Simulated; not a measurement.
# Charge state 0 of As_S-Pd_Ga in Ga2S3 (Cc), part 3 of 3

One charge state (0) of a complex in Ga2S3 (Cc), run in a cell of 40 host atoms with 1 S and 1 Ga taken out and 1 As and 1 Pd put in.

Plane-wave PAW DFT, LDA; relaxation and single points of a defect supercell.

So far. Step 3 (Single point): Under LDA at the first k-point of a 2×2×2 shifted mesh, the highest filled state is spread over 10 of 40 atoms, and the lowest empty one, 0.79 eV above it, is spread over 7 of 40 atoms.

## Step 4: A twin run

Level of this step: plane-wave PAW DFT, LDA; relaxation of a defect supercell at fixed charge, one choice changed.

The first relaxation is repeated from undisplaced atoms, with a change in its input.

File q0.try0/input.yaml:

```yaml
crystal:
  lattice:
    - [-3.55672039, 6.29346998, 5.95333938]
    - [7.37331524, 0.0, 5.91756461]
    - [10.93003563, 6.29346998, -0.03577476]
  atoms:
    - { symbol: Ga, position: [0.32585055, 0.05484746, 0.24248545] }
    - { symbol: Ga, position: [0.32585055, 0.05484746, 0.74248545] }
[... 4 atom lines left out ...]
    - { symbol: Ga, position: [0.50751455, 0.37318346, 0.42414945] }
[... 2 atom lines left out ...]
    - { symbol: Ga, position: [0.00622654, 0.36634124, 0.5899549] }
[... 5 atom lines left out ...]
    - { symbol: Ga, position: [0.6600451, 0.21252269, 0.74377346] }
[... 3 atom lines left out ...]
    - { symbol: S, position: [0.86668564, 0.62744269, 0.5318608] }
[... 2 atom lines left out ...]
    - { symbol: S, position: [0.7181392, 0.27598912, 0.38331436] }
    - { symbol: S, position: [0.7181392, 0.27598912, 0.88331436] }
[... 3 atom lines left out ...]
    - { symbol: S, position: [0.54362579, 0.94373242, 0.87583688] }
[... 1 atom line left out ...]
    - { symbol: S, position: [0.37416312, 0.61319509, 0.70637421] }
[... 1 atom line left out ...]
    - { symbol: S, position: [0.87416312, 0.11319509, 0.70637421] }
[... 3 atom lines left out ...]
    - { symbol: S, position: [0.546614, 0.46963067, 0.53686751] }
[... 1 atom line left out ...]
    - { symbol: S, position: [0.21313249, 0.30311219, 0.703386] }
[... 1 atom line left out ...]
    - { symbol: S, position: [0.71313249, 0.80311219, 0.703386] }
  supercell: [1, 1, 1]
  defects:
    - { substitution: { at: 35, symbol: As } }
    - { substitution: { at: 15, symbol: Pd } }
basis:
  ecutwfc: 420
  xc_grid: 2
hamiltonian:
  xc: lda
kpoints:
  mp_grid: { grid: [1, 1, 1] }
scf:
  occupations: { method: fermi_dirac, width: 0.01 }
  max_iter: 60
output:
  forces: true
  charged_corrections:
    epsilon: [[6.45, 0.0, -0.06], [0.0, 6.55, 0.0], [-0.06, 0.0, 6.7]]
    static_epsilon: [[9.5, 0.0, -1.74], [0.0, 9.36, 0.0], [-1.74, 0.0, 12.67]]
    defect_position: [0.605688, 0.336984, 0.640675]
relax:
  f_tol: 0.02
  max_steps: 40
  escape_saddle: false
```

The run is started by

```sh
$ dft run input.yaml --threads 4 --pin off --max-ram 6594MiB --backend cpu --events-out ev --progress --plain --runs-dir out
```

Numbers of over 12 decimals in the logs are rounded to 6 here.

Log:

```text
[...]
Crystal: 40 atoms, lattice volume = 817.433 Å³
Basis set: ecut = 420 eV, 15993 PW (Γ), exchange–correlation on 128×128×180 points (8 copies of the dense FFT grid, shifted against one another)
Bands: 223, of which v1, the nominal top of the filled ones, is band 183 counted from 1 (182 counted from 0)
Symmetry: 1 space group operations
[...]
k-points: 1
[...]
SCF iter   1: F=—  HF=-87245.351220 eV  |F-HF|=—  |Δ(HF+E_count)|=         —  Δρ=9.26e-3  dr2=6.44e-1  ethr=1.77e-3  ⟨swp⟩=6.0  Hψ=848  notcnv=0  defer=7
[...]
SCF iter   8: F=-87245.159376 eV  HF=-87245.159376 eV  |F-HF|=8.80e-9  |Δ(HF+E_count)|=   2.92e-7  Δρ=1.08e-5  dr2=9.60e-7  ethr=2.73e-9  ⟨swp⟩=4.0  Hψ=598  notcnv=0
SCF 1 converged in 8 iterations: F = -87245.159376 eV  dr2 = 9.60e-7
[...]
relax step   1: F+E_penalty+E_count = -87245.15937582 eV  Δ(F+E_penalty+E_count) = +0.000e0 eV  max|allowed force component| = 2.440e0 eV/Å  Δτ_max = 0.0000 Å  (8 SCF iters, dr2 threshold 1.00e-5 eV, accepted)
[...]
relax step   2: F+E_penalty+E_count = -87245.83350366 eV  Δ(F+E_penalty+E_count) = -6.741e-1 eV  max|allowed force component| = 8.638e-1 eV/Å  Δτ_max = 0.1833 Å  (6 SCF iters, dr2 threshold 1.00e-4 eV, accepted)
[...]
relax step   5: F+E_penalty+E_count = -87246.27484777 eV  Δ(F+E_penalty+E_count) = -1.111e-1 eV  max|allowed force component| = 2.576e-1 eV/Å  Δτ_max = 0.1963 Å  (6 SCF iters, dr2 threshold 2.51e-5 eV, accepted)
[...]
relax step  10: F+E_penalty+E_count = -87246.41412758 eV  Δ(F+E_penalty+E_count) = -1.134e-2 eV  max|allowed force component| = 4.056e-2 eV/Å  Δτ_max = 0.0488 Å  (8 SCF iters, accepted)
[...]
relax step  12: F+E_penalty+E_count = -87246.41754054 eV  Δ(F+E_penalty+E_count) = -4.797e-4 eV  max|allowed force component| = 1.014e-2 eV/Å  Δτ_max = 0.0071 Å  (7 SCF iters, accepted)
NSCF: frozen V_eff on 1 k-points
[...]
SCF converged after 7 iterations
Free energy (F): -87246.417541 eV
[...]
Internal energy: -87246.417541 eV  (E = F + TS)
E sigma→0 (E₀):  -87246.417541 eV
Fermi energy:    6.983187 eV
[...]
--- Forces (eV/Å), atoms counted from 1 ---
  atom   1  Ga    -0.00092119     0.00120380    -0.00162777
  atom   2  Ga     0.00705301    -0.00311954    -0.00750788
  atom   3  Ga     0.00705259    -0.00474621     0.00129007
  atom   4  Ga    -0.00314928    -0.00310732    -0.00136579
  atom   5  Ga    -0.00245963    -0.00459539     0.00498987
  atom   6  Ga     0.00269264     0.00770045    -0.00685056
  atom   7  Ga     0.00000061    -0.00064653    -0.00117656
  atom   8  Ga    -0.00301069     0.00292775     0.00030244
[...]
atom  37  S      0.00127955    -0.00363367     0.00200808
  atom  38  S     -0.00382506    -0.00081597     0.00290579
  atom  39  S     -0.00182566    -0.00189460     0.00480386
  atom  40  S      0.00001654     0.00355536    -0.00328404
  max |Σ_I F_I| component: 1.53e-5 eV/Å
--- Band table (eV) ---
[...]
--- Relaxed structure (12 steps of the walk, 10 accepted, 0 SCFs on fresh bases) ---
  F+E_penalty+E_count = -87246.41754054 eV   max|allowed force component| = 1.014e-2 eV/Å
  atoms:
    - { symbol: Ga, position: [0.336246, 0.049243, 0.238258] }
    - { symbol: Ga, position: [0.337421, 0.024604, 0.744083] }
    - { symbol: Ga, position: [0.822866, 0.553646, 0.246563] }
    - { symbol: Ga, position: [0.821337, 0.571880, 0.738683] }
    - { symbol: Ga, position: [0.013487, 0.871628, 0.423123] }
    - { symbol: Ga, position: [0.002803, 0.883853, 0.921493] }
    - { symbol: Ga, position: [0.493329, 0.372487, 0.431583] }
    - { symbol: Ga, position: [0.515234, 0.371899, 0.930589] }
[...]
- { symbol: Ga, position: [0.502456, 0.867332, 0.587890] }
    - { symbol: Ga, position: [0.163106, 0.722462, 0.230680] }
    - { symbol: Ga, position: [0.150007, 0.720861, 0.745604] }
    - { symbol: Ga, position: [0.663772, 0.202766, 0.257603] }
    - { symbol: Pd, position: [0.656083, 0.195858, 0.748283] }
    - { symbol: S, position: [0.374966, 0.127618, 0.026365] }
    - { symbol: S, position: [0.355033, 0.126022, 0.521736] }
    - { symbol: S, position: [0.872274, 0.624377, 0.038453] }
    - { symbol: S, position: [0.880842, 0.621491, 0.536738] }
    - { symbol: S, position: [0.222575, 0.774974, 0.377011] }
    - { symbol: S, position: [0.211492, 0.772511, 0.889597] }
    - { symbol: S, position: [0.711243, 0.278922, 0.392102] }
    - { symbol: S, position: [0.707403, 0.312308, 0.852094] }
[...]
- { symbol: As, position: [0.468330, 0.443609, 0.588130] }
    - { symbol: S, position: [0.222627, 0.298240, 0.197818] }
    - { symbol: S, position: [0.251962, 0.295717, 0.696617] }
    - { symbol: S, position: [0.703614, 0.799266, 0.206364] }
    - { symbol: S, position: [0.710543, 0.828079, 0.689460] }
```

Elapsed: 36 s, on 4 threads of Arm Neoverse V2, shared host; peak memory 0.92 GiB; 2.2 min of CPU time.

The change under test: symmetric start. Keys that steer the run, such as step limits, occupations and the start, can differ too, as the input shows.

The steps of the relaxation:

| step | energy less that of the first step (eV) | largest force component (eV/Å) |
| --- | --- | --- |
| 1 | 0.0000 | 2.4404 |
| 2 | -0.6741 | 0.8638 |
| 3 | -0.8897 | 0.3661 |
| 4 | -1.0044 | 0.3739 |
| 5 | -1.1155 | 0.2576 |
| 6 | -1.1903 | 0.3713 |
| 7 | -1.1789 | 0.3369 |
| 8 | -1.2434 | 0.0990 |
| 9 | -1.2408 | 0.3321 |
| 10 | -1.2548 | 0.0406 |
| 11 | -1.2577 | 0.0331 |
| 12 | -1.2582 | 0.0101 |

Relaxation steps 7, 9 were tried and not accepted.

The atoms that moved most (Å):

| atom | dx | dy | dz | length |
| --- | --- | --- | --- | --- |
| As36 | 0.647 | -0.170 | -0.622 | 0.913 |
| S38 | -0.267 | 0.202 | 0.188 | 0.383 |
| S28 | -0.292 | 0.014 | -0.093 | 0.307 |
| S24 | -0.035 | -0.264 | 0.152 | 0.307 |
| Ga2 | -0.247 | 0.083 | -0.110 | 0.283 |
| S30 | 0.221 | 0.064 | -0.015 | 0.230 |
| Ga11 | -0.186 | -0.096 | 0.049 | 0.215 |
| S18 | -0.080 | -0.137 | -0.077 | 0.176 |

Final coordinates:

```xyz
40
Lattice="-3.5567 6.2935 5.9533 7.3733 0.0000 5.9176 10.9300 6.2935 -0.0358" Properties=species:S:1:pos:R:3 pbc="T T T"
Ga    1.7713    3.6156    2.2847
Ga    7.1142    6.8064    2.1278
Ga    3.8504    6.7304    8.1662
Ga    9.3692    9.8179    8.2474
Ga   11.0036    2.7478    5.2231
Ga   16.5789    5.8170    5.2140
Ga    5.7091    5.8209    5.1257
Ga   11.0810    9.0992    5.2348
Ga    3.6768    0.6415    2.2067
Ga    9.0663    3.8481    2.2917
Ga    5.3848    3.6556    8.1860
Ga   11.0337    6.8621    8.1027
Ga    7.2682    2.4783    5.2380
Ga   12.9311    5.6365    5.1321
Ga    1.9498    5.7986    5.1423
Pd    7.2894    8.8383    5.0381
S    -0.1045    2.5258    2.9865
S     5.3690    5.5179    2.8407
S     1.9216    5.7316    8.8864
S     7.3161    8.9215    8.9025
S     9.0432    3.7735    5.8975
S    14.6671    6.9297    5.7986
S     3.8126    6.9439    5.8708
S     9.1001    9.8146    6.0290
S     7.2313    2.6227    2.9440
S    12.7709    5.7339    2.8719
S     9.0725    5.8543    8.7561
S    14.3054    8.9474    8.6964
S     5.3978    3.6188    5.8734
S    11.1320    6.8645    5.8162
S     0.0138    6.8267    5.8691
S     5.4298   10.0094    6.0083
S     7.4519    0.4714    6.0765
S    12.8104    3.6530    6.0492
S     1.9755    3.7873    5.9949
As    8.0334    6.6488    5.3922
S     3.5694    2.6461    3.0832
S     8.8983    5.9699    3.2250
S     5.6462    5.7269    8.9112
S    11.1143    8.8109    9.1056
```

With the change (symmetric start) the relaxation ends 0.001 eV below the first, level with it.

From the caveats of place-levels on the LDA run of this state at a 2×2×2 shifted mesh, each cut to its opening words:

- charge 0: its sublattices stand up to 0.1001 Å off the host's, which by the two runs' forces adds about -0.02 eV to its energy against the host's, and moves the band [...]
- charge 0: its displacements don't fall off away from the defect: farther atoms stand 0.082 Å off the host's places

The relaxation ends 31 meV an atom lower, with a largest force component of 0.010 eV/Å.

## Step 5: What came out

- charge: 0
- total moment: none, the run has no spin polarisation
- energy gained in the first finished relaxation of this state as set up: 2.78 eV, from the randomly displaced start
- largest displacement from the ideal sites: 0.91 Å
- atoms nearest to the centre: Pd 1.13, As 1.40, Ga 2.64, S 2.68, S 2.92, S 3.04 Å
- highest filled state at the first k-point: spread over 10 of 40 atoms
- lowest empty state at the first k-point: 0.79 eV above it, spread over 7 of 40 atoms

**Reading.** At charge 0 the cell relaxes by 2.78 eV from its start (a figure that depends in part on that start) in its first finished relaxation; after the last one (LDA) atoms stand up to 0.91 Å from the ideal sites; at the first k-point the highest filled state is spread over 10 of 40 atoms and the lowest empty one lies 0.79 eV above it. place-levels (LDA) holds charge 0 at 0 μB, and puts (+1/0) at 0.04 eV and (0/−1) at 1.16 eV above the valence top, with a gap of 1.82 eV. The energy fell by 2.781 eV from the randomly displaced start; against the sites as typed, As36 ends farthest off, by 0.91 Å, once the mean shift is taken out. With the change (symmetric start) the relaxation ends 0.001 eV below the first, level with it. Filled and empty levels lie under 1 eV apart, and no spin-polarised run was made, so a triplet could lie lower. Keep in mind: LDA makes the gap too small and tends to spread out bound carriers; spin–orbit coupling, which can matter with heavy atoms, is left out; force components of up to 0.31 eV/Å remain in a run at the final settings.

[Logs are printed without paths, hosts, clocks, repeated set-up lines and the standing remarks that a program may print on its own settings, such as how far it seeks lower states.]

[Hosts, paths, dates, database ids (printed as entryN), source tags and the programs' standing remarks are cut or masked in the printed files.]

[A defect's name tells the site on which it was built; relaxed atoms can leave that site.]

[For some hosts the program warned that the k-mesh of the response run may be too coarse for force constants and the static dielectric constant; such warnings are not shown here.]
